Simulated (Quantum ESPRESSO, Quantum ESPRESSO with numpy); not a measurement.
Entries from a set of simulations; values are calculated unless marked as measured.

```
! title: Band extrema and thermoelectric coefficients of RbBr
! method: DFT LDA, scalar-relativistic, plane waves, PseudoDojo stringent norm-conserving pseudopotentials
! program: Quantum ESPRESSO 7.5 and Quantum ESPRESSO with numpy post-processing
! settings of one run: cutoff 76 Ry, 6×6×6 k-mesh, fixed occupations, SCF threshold 1.00e-11 Ry
! cost: 6 runs, 2.7 min in all on 4 MPI ranks of Arm Neoverse V1, shared host (the runs of this entry)
! notes: Semilocal functionals usually give gaps that are too small, and light masses that are too light along with them. Spin–orbit coupling is left out, which can shift and split bands of the heavier elements.
! gap: 4.113 eV, indirect
! valence-band maximum: M
! conduction-band minimum: Γ
! electron masses (mₑ): 0.283, 0.283, 0.283
! hole masses (mₑ): 0.404, 2.89, 2.89
! hole valleys: 3
! Seebeck coefficient at 300 K, n-type 1e19 cm⁻³ (x, y, z): -152, -152, -152 µV/K
! Seebeck coefficient at 300 K, p-type 1e19 cm⁻³ (x, y, z): 461, 461, 461 µV/K
CELL_PARAMETERS angstrom
3.96648 0.00000 0.00000
0.00000 3.96648 0.00000
0.00000 0.00000 3.96648
ATOMIC_POSITIONS crystal
Rb 0.00000 0.00000 0.00000
Br 0.50000 0.50000 0.50000
```

[Launcher and loader lines and one remark on files are left out of these logs.]

[Logs are printed without paths, hosts, clocks, repeated set-up lines and the standing remarks that a program may print on its own settings, such as how far it seeks lower states.]

[Hosts, paths, dates, database ids (printed as entryN), source tags and the programs' standing remarks are cut or masked in the printed files.]
